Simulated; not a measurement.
A computed optical spectrum

Method: PBE, independent particles, without spin-orbit coupling, line width 0.15 eV (Gaussian); metals get a typed carrier damping. The response is along the first axis of the cell.

```tsv
E (eV)	Im ε
0.50	53.79
0.75	46.57
1.00	83.35
1.25	71.25
1.50	39.72
1.75	24.77
2.00	14.76
2.25	9.26
2.50	6.19
2.75	4.46
3.00	4.08
3.25	5.34
3.50	8.36
3.75	6.67
4.00	5.58
4.25	5.20
4.50	5.37
4.75	5.36
5.00	4.37
5.25	3.55
5.50	2.88
5.75	2.35
6.00	1.94
6.25	1.64
6.50	1.40
6.75	1.21
7.00	1.05
7.25	0.94
7.50	0.85
7.75	0.77
8.00	0.72
8.25	0.70
8.50	0.66
8.75	0.63
9.00	0.60
9.25	0.57
9.50	0.53
9.75	0.51
10.00	0.46
10.25	0.42
10.50	0.39
10.75	0.34
11.00	0.30
11.25	0.27
11.50	0.26
11.75	0.24
12.00	0.23
12.25	0.21
12.50	0.20
12.75	0.19
13.00	0.18
13.25	0.17
13.50	0.16
13.75	0.15
14.00	0.15
14.25	0.14
14.50	0.12
14.75	0.11
15.00	0.10
15.25	0.09
15.50	0.09
15.75	0.08
16.00	0.08
```

Task: To which candidate does it belong?
A. Sn (I4_1/amd)
B. CsSnI3 (Pm-3m)
C. Cs2HgSe2 (Pbam)

Result: A. Sn (I4_1/amd): a metal, with a Drude term, main peak of the conductivity above 1 eV at 1.14 eV. The others: CsSnI3 (Pm-3m), least direct gap 0.31 eV, ε∞ = 10.04 along the first axis, strongest peak along the first axis at 2.49 eV; Cs2HgSe2 (Pbam), least direct gap 2.03 eV, ε∞ = 6.39 along the first axis, strongest peak along the first axis at 4.20 eV.

Measured cost of this study's runs, whether or not they are used above (PBE, cutoff 420 eV), on shared hosts:

| run | formula | atoms | k-mesh | dense mesh | hardware | wall time |
| --- | --- | --- | --- | --- | --- | --- |
| SCF and bands | Sn | 2 | 8×8×8 | – | 4 threads of Intel Xeon Platinum 8488C (Sapphire Rapids) | 6.9 s |
| SCF and optical response | Sn | 2 | 10×10×10 | 12×12×12 | 4 threads of Intel Xeon Platinum 8488C (Sapphire Rapids) | 29 s |
| SCF and bands | CsSnI3 | 5 | 4×4×4 | – | 4 threads of AMD EPYC 9R14 (Zen 4) | 4.8 s |
| SCF and optical response | CsSnI3 | 5 | 4×4×4 | 4×4×4 | 4 threads of AMD EPYC 9R14 (Zen 4) | 39 s |
| SCF and bands | Cs2HgSe2 | 10 | 3×3×5 | – | 4 threads of Arm Neoverse V2 | 21 s |
| SCF and optical response | Cs2HgSe2 | 10 | 3×3×5 | 4×2×6 | 4 threads of Arm Neoverse V2 | 6.1 min |

[Logs are printed without paths, hosts, clocks, repeated set-up lines and the standing remarks that a program may print on its own settings, such as how far it seeks lower states.]
